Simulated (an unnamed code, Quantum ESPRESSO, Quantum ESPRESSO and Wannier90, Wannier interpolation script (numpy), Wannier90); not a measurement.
# ZrAl: intrinsic spin Hall effect

Wanted: a Wannier model of ZrAl with spin–orbit coupling and its spin Hall conductivity.

Program: Quantum ESPRESSO and Wannier90. Level of theory: PBE, plane waves, spinors with spin–orbit coupling; Wannier interpolation. Results are calculated unless marked as measured.

This is a report of a sequence of runs, with most program output left out.

## (1) The structure

Symmetry: Cmcm, No. 63, orthorhombic system. The conventional cell has a = 3.379 Å, b = 10.896 Å, c = 4.263 Å, α = 90.00°, β = 90.00°, γ = 90.00°. Zr has 7 Al at 2.88 to 3.03 Å nearest. Al has 2 Al at 2.64 Å and 7 Zr at 2.88 to 3.03 Å nearest. Farther neighbours are not listed.

The cell is taken from the Materials Project. The cell comes from a database of computed structures and need not be a phase that has been made.

## (2) The state with spin–orbit coupling

A spin Hall current needs spin–orbit coupling here, so the states are spinors from the start. The run fixes the density and the energy scale for the windows of the Wannier step.

scf.in reads:

```
&control
  calculation = 'scf', prefix = 'w', outdir = './tmp', pseudo_dir = './pseudo'
/
&system
  ibrav = 0, nat = 4, ntyp = 2
  ecutwfc = 50
  occupations = 'smearing', smearing = 'fd', degauss = 0.003675
  nbnd = 71
  noncolin = .true., lspinorb = .true.
/
&electrons
  conv_thr = 1e-09, mixing_beta = 0.4, mixing_mode = 'plain', electron_maxstep = 100
/
CELL_PARAMETERS angstrom
 1.68933911 -5.44783549 0.00000000
 1.68933911 5.44783549 0.00000000
 0.00000000 0.00000000 4.26310547
ATOMIC_SPECIES
 Zr 1.0 Zr.upf
 Al 1.0 Al.upf
ATOMIC_POSITIONS crystal
 Zr 0.15932134 0.84067866 0.75000000
 Zr 0.84067866 0.15932134 0.25000000
 Al 0.42872252 0.57127748 0.75000000
 Al 0.57127748 0.42872252 0.25000000
K_POINTS automatic
 5 5 4 0 0 0
```

On the command line:

```console
> OMP_NUM_THREADS=1 mpirun -n 4 pw.x -nk 4 -in scf.in > scf.out
```

Run time: 2.4 min. Hardware: 4 MPI ranks of Arm Neoverse N1, shared host.

Numbers from this step:

- Fermi energy: 11.08 eV

The run, held to time reversal, converged; its Fermi energy lies at 11.08 eV on this program's zero.

## (3) States along a path

A path that lies mostly off the mesh serves as the test of the interpolation.

bands.in reads:

```
&control
  calculation = 'bands', prefix = 'w', outdir = './tmp', pseudo_dir = './pseudo', verbosity = 'low'
/
&system
  ibrav = 0, nat = 4, ntyp = 2
  ecutwfc = 50
  occupations = 'smearing', smearing = 'fd', degauss = 0.003675
  nbnd = 71
  noncolin = .true., lspinorb = .true.
/
&electrons
  conv_thr = 1e-09, mixing_beta = 0.4, mixing_mode = 'plain', electron_maxstep = 100, diago_full_acc = .true.
/
CELL_PARAMETERS angstrom
 1.68933911 -5.44783549 0.00000000
 1.68933911 5.44783549 0.00000000
 0.00000000 0.00000000 4.26310547
ATOMIC_SPECIES
 Zr 1.0 Zr.upf
 Al 1.0 Al.upf
ATOMIC_POSITIONS crystal
 Zr 0.15932134 0.84067866 0.75000000
 Zr 0.84067866 0.15932134 0.25000000
 Al 0.42872252 0.57127748 0.75000000
 Al 0.57127748 0.42872252 0.25000000
K_POINTS crystal_b
6
 0.00000000 0.00000000 0.00000000 10
 -0.50000000 0.50000000 0.00000000 10
 -0.27403952 0.72596048 0.00000000 10
 0.27403952 0.27403952 0.00000000 10
 0.00000000 0.00000000 0.00000000 10
 0.00000000 0.00000000 0.50000000 10
```

On the command line:

```console
> OMP_NUM_THREADS=1 mpirun -n 4 pw.x -nk 4 -in bands.in > bands.out
```

Elapsed: 4.4 min, on 4 MPI ranks.

## (4) States on the Wannier mesh

This interface needs every point of a uniform mesh, without symmetry, and many empty states for the outer window.

nscf.in reads:

```
&control
  calculation = 'nscf', prefix = 'w', outdir = './tmp', pseudo_dir = './pseudo', verbosity = 'low'
/
&system
  ibrav = 0, nat = 4, ntyp = 2
  ecutwfc = 50
  occupations = 'smearing', smearing = 'fd', degauss = 0.003675
  nbnd = 122
  noncolin = .true., lspinorb = .true.
  nosym = .true., noinv = .true.
/
&electrons
  conv_thr = 1e-09, mixing_beta = 0.4, mixing_mode = 'plain', electron_maxstep = 100, diago_full_acc = .true.
/
CELL_PARAMETERS angstrom
 1.68933911 -5.44783549 0.00000000
 1.68933911 5.44783549 0.00000000
 0.00000000 0.00000000 4.26310547
ATOMIC_SPECIES
 Zr 1.0 Zr.upf
 Al 1.0 Al.upf
ATOMIC_POSITIONS crystal
 Zr 0.15932134 0.84067866 0.75000000
 Zr 0.84067866 0.15932134 0.25000000
 Al 0.42872252 0.57127748 0.75000000
 Al 0.57127748 0.42872252 0.25000000
K_POINTS crystal
48
 0.0000000000 0.0000000000 0.0000000000 0.02083333
 0.0000000000 0.0000000000 0.3333333333 0.02083333
 0.0000000000 0.0000000000 0.6666666667 0.02083333
 ... (the rest of the uniform mesh)
```

On the command line:

```console
> OMP_NUM_THREADS=1 mpirun -n 4 pw.x -nk 4 -in nscf.in > nscf.out
```

It took 8.1 min on 4 MPI ranks; 32 min of CPU time.

## (5) The interface to Wannier90

Overlaps between neighbouring points give spreads and the position operator; the spin matrices serve the spin current.

pw2wan.in reads:

```
&inputpp
  outdir = './tmp', prefix = 'w', seedname = 'w'
  write_mmn = .true., write_amn = .true., write_spn = .true., spn_formatted = .true.
/
```

On the command line:

```console
> OMP_NUM_THREADS=1 mpirun -n 4 pw2wannier90.x -in pw2wan.in > pw2wannier90.out
```

The job ended after 72 s (4 MPI ranks; 4.8 min of CPU time).

## (6) Wannier90

The subspace is chosen for smoothness across the zone with the frozen states kept; with no localisation steps the functions are the projections of the trial orbitals on that subspace.

w.win reads:

```
num_wann = 52
num_bands = 106
exclude_bands = 1-16
dis_win_max = 40.3
dis_froz_max = 13.08
dis_num_iter = 40
dis_conv_tol = 1e-7
dis_mix_ratio = 0.8
num_iter = 0
conv_tol = 1e-6
conv_window = 4
num_print_cycles = 50
guiding_centres = true
spinors = true
spn_formatted = true
write_u_matrices = true
begin projections
f=0.159321,0.840679,0.750000:s;p;d
f=0.840679,0.159321,0.250000:s;p;d
f=0.428723,0.571277,0.750000:s;p
f=0.571277,0.428723,0.250000:s;p
end projections
begin unit_cell_cart
ang
 1.68933911 -5.44783549 0.00000000
 1.68933911 5.44783549 0.00000000
 0.00000000 0.00000000 4.26310547
end unit_cell_cart
begin atoms_frac
Zr 0.15932134 0.84067866 0.75000000
Zr 0.84067866 0.15932134 0.25000000
Al 0.42872252 0.57127748 0.75000000
Al 0.57127748 0.42872252 0.25000000
end atoms_frac
mp_grid = 4 4 3
begin kpoints
 0.0000000000 0.0000000000 0.0000000000
 0.0000000000 0.0000000000 0.3333333333
 0.0000000000 0.0000000000 0.6666666667
 ... (the rest of the uniform mesh)
end kpoints
```

On the command line:

```console
> OMP_NUM_THREADS=1 mpirun -n 4 wannier90.x w > wannier90.out
```

Wannier90's subspace iteration was stopped at its cap, which is common practice; the check of the interpolation is the first test of the model.

Numbers from this step:

```yaml
gauge_invariant_spread: 59.94 Å²
diagonal_spread: 0.02113 Å²
off_diagonal_spread: 41.50 Å²
total_spread: 101.5 Å²
```

## (7) Check of the interpolation

Before any sum the model is held against the path.

w.win reads:

```
(the same file with)
geninterp = true
```

On the command line:

```console
> OMP_NUM_THREADS=1 postw90.x w > geninterp.out
```

Wannier model against the run's bands. The electronic bands at the labelled points (eV, zero at the Fermi level; # counts the bands kept):

```csv
point,#11,#12,#13,#14,#15,#16,#17,#18
Γ,0.08,0.08,1.17,1.17,1.46,1.46,1.87,1.87
halfway,-0.16,-0.16,0.91,0.91,1.43,1.43,1.94,1.94
Y,-0.65,-0.65,0.81,0.81,1.41,1.41,1.84,1.84
halfway,-0.35,-0.35,0.15,0.15,0.43,0.43,1.63,1.63
C0,-0.77,-0.77,-0.18,-0.18,-0.08,-0.08,0.60,0.60
halfway,-0.94,-0.94,-0.34,-0.34,-0.31,-0.31,1.09,1.09
Σ0,-0.77,-0.77,-0.18,-0.18,-0.08,-0.08,0.60,0.60
halfway,-0.49,-0.49,-0.21,-0.21,-0.18,-0.18,0.28,0.28
Γ,0.08,0.08,1.17,1.17,1.46,1.46,1.87,1.87
halfway,-0.59,-0.59,0.93,0.93,1.24,1.24,1.56,1.56
Z,-0.93,-0.93,0.74,0.74,0.74,0.74,1.79,1.79
```

The same for DFT:

```csv
point,#11,#12,#13,#14,#15,#16,#17,#18
Γ,0.08,0.08,1.17,1.17,1.46,1.46,1.87,1.87
Y,-0.65,-0.65,0.81,0.81,1.41,1.41,1.84,1.84
C0,-0.78,-0.78,-0.14,-0.14,-0.05,-0.05,0.62,0.62
Σ0,-0.78,-0.78,-0.14,-0.14,-0.05,-0.05,0.62,0.62
Γ,0.08,0.08,1.17,1.17,1.46,1.46,1.87,1.87
Z,-0.87,-0.87,0.80,0.80,0.80,0.80,1.83,1.83
```

Numbers from this step:

- miss along the path near the Fermi energy, r.m.s.: 0.0325 eV
- miss along the path near the Fermi energy, largest: 0.2039 eV

## (8) Sums over the zone

The spin Berry curvature peaks sharply where spin–orbit coupling splits states near the Fermi energy, so the sum is repeated on finer meshes, and a temperature smooths the occupation step.

A script takes Wannier90's subspace and gauge as they are, with no iterations of its own, and reads the exact spin matrices. Pairs of states closer than 0.02 eV are damped in the spin and orbital sums (the key broadening serves the optics alone). Meshes are rounded to multiples of the Wannier mesh, and the results are averaged over the point group, which imposes its zeros and equalities. 

berry.in reads:

```
seed = w
model = wannier90
reduce_mesh = true
fermi_energy = 11.07542
temperature = 100
threads = 4
electrons = 14
meshes = 16 16 12  32 32 24  48 48 36
outer_window = 2.7 40.3
frozen_window = 2.7 13.08
broadening = 0.1
```

On the command line:

```console
> python berry.py berry.in
```

Run time: 90 s. Hardware: 4 threads; peak memory 0.57 GiB.

The model follows the run's bands within 1.5 eV of the Fermi energy to 32 meV r.m.s. and 204 meV at worst, inside the 50 and 400 meV that were set as limits.

On the meshes from coarse to fine the spin Hall component z:xy at 100 K reads -61, -63 and -62 (hbar/e) S/cm. The last step changes it by about 2 %, so at the Fermi energy the sum has settled for this model.

T = 100 K, mesh [48, 48, 36]. Spin Hall conductivity against shift of the Fermi energy, zero at the neutral filling; values in (hbar/e) S/cm:

```csv
shift of the Fermi energy (eV),z:xy,x:yz,y:zx
-1.50,249,209,234
-1.35,196,343,248
-1.20,176,85.8,49.4
-1.05,76.6,49.5,16.4
-0.95,88.7,45.7,14.6
-0.80,-230,85.7,-16.4
-0.65,41.7,47.5,-178
-0.50,92.8,6.1,-69.7
-0.35,132,-36.8,-14.9
-0.20,-114,-109,-87.4
-0.05,-32.6,-102,-93.2
0.00,-62,-118,-94.7
0.05,-91.5,-157,-97.7
0.20,-188,-425,-198
0.35,-217,-295,-104
0.50,-116,-246,-102
0.65,-98.4,-230,-105
0.80,-140,-236,-116
0.95,-249,-191,-247
1.05,-360,-212,-326
1.20,-540,-254,-708
1.35,-249,-216,-442
1.50,-101,-146,-309
```

## (9) Spin Hall conductivity by postw90

postw90 gives one component by its own formula, as a check of size and sign.

w.win reads:

```
(the same file with)
berry = true
berry_task = shc
shc_method = qiao
berry_kmesh = 16 16 12
shc_alpha = 3
shc_beta = 1
shc_gamma = 2
kubo_adpt_smr = false
kubo_smr_fixed_en_width = 0.1
fermi_energy_min = 10.0754
fermi_energy_max = 12.0754
fermi_energy_step = 0.1
```

On the command line:

```console
> OMP_NUM_THREADS=1 mpirun -n 4 postw90.x w > shc.out
```

T = 0 K, mesh [16, 16, 12]. Table of spin Hall conductivity, y:zx by shift of the Fermi energy, zero at the Fermi energy typed for the model:

```csv
shift of the Fermi energy (eV),"spin Hall conductivity, y:zx ((hbar/e) S/cm)"
-1.000,4.8
-0.900,-0.9
-0.800,-19.2
-0.700,-48.4
-0.600,-57.5
-0.500,-47.7
-0.400,-7.5
-0.300,1.4
-0.200,-35
-0.100,-35.3
0.000,-89.5
0.100,-103
0.200,-280
0.300,-64.7
0.400,-59.7
0.500,-145
0.600,-75.6
0.700,-84.9
0.800,-90
0.900,-102
1.000,-242
```

The scan is centred on the Fermi energy typed for the model. At zero temperature and on this coarse mesh it is a rough check: at zero shift it gives -89.5, and the dense sum at 100 K gave -94.7 for this component. The two also damp close pairs of states differently (0.1 and 0.02 eV), which matters where spin–orbit splittings are that small.

## (10) Size in conductance quanta

The volume an atom is 19.62 Å³, and its cube root, d = 2.70 Å, serves as a length scale. One conductance quantum over that length gives (e²/h)/d = 3.874×10⁻⁵ S / 2.70×10⁻⁸ cm = 1435 S/cm. The computed -62 (ħ/e) × S/cm is -0.04 of that. For a sample with a resistivity of 50 μΩ cm (σ = 2×10⁴ S/cm, a value assumed for the example) the spin Hall angle, θ = (2e/ħ) σ_s/σ, would be 2 × -62/20000 = -0.62 %; authors who leave out the factor 2 quote half of that.

## (11) Results

| Property | Result |
| --- | --- |
| spin Hall conductivity z:xy (spin:current,field) at 100 K | -62 (hbar/e) S/cm |
| Wannier functions | 52, miss along the path 32 meV r.m.s. near the Fermi energy |

In words: The spin Hall conductivity z:xy is -62 (hbar/e) S/cm, a small value. Only the intrinsic part is computed; wherever there are carriers, scattering adds side-jump and skew parts of either sign. The cell comes from a database of computed structures and need not be a phase that has been made.

[Logs and program files are shortened in this print: banners, set-up blocks, solver, clock and traceback lines can be left out without a mark of their own.]

[Logs are printed without paths, hosts, clocks, repeated set-up lines and the standing remarks that a program may print on its own settings, such as how far it seeks lower states.]

[Hosts, paths, dates, database ids (printed as entryN), source tags and the programs' standing remarks are cut or masked in the printed files.]

[Where a cell is said to come from a database of computed structures, the database is the Materials Project.]

[Lattice constants of own cells that a recipe calls measured were typed without a cited source.]

[This study's Quantum ESPRESSO runs used version 7.5.]
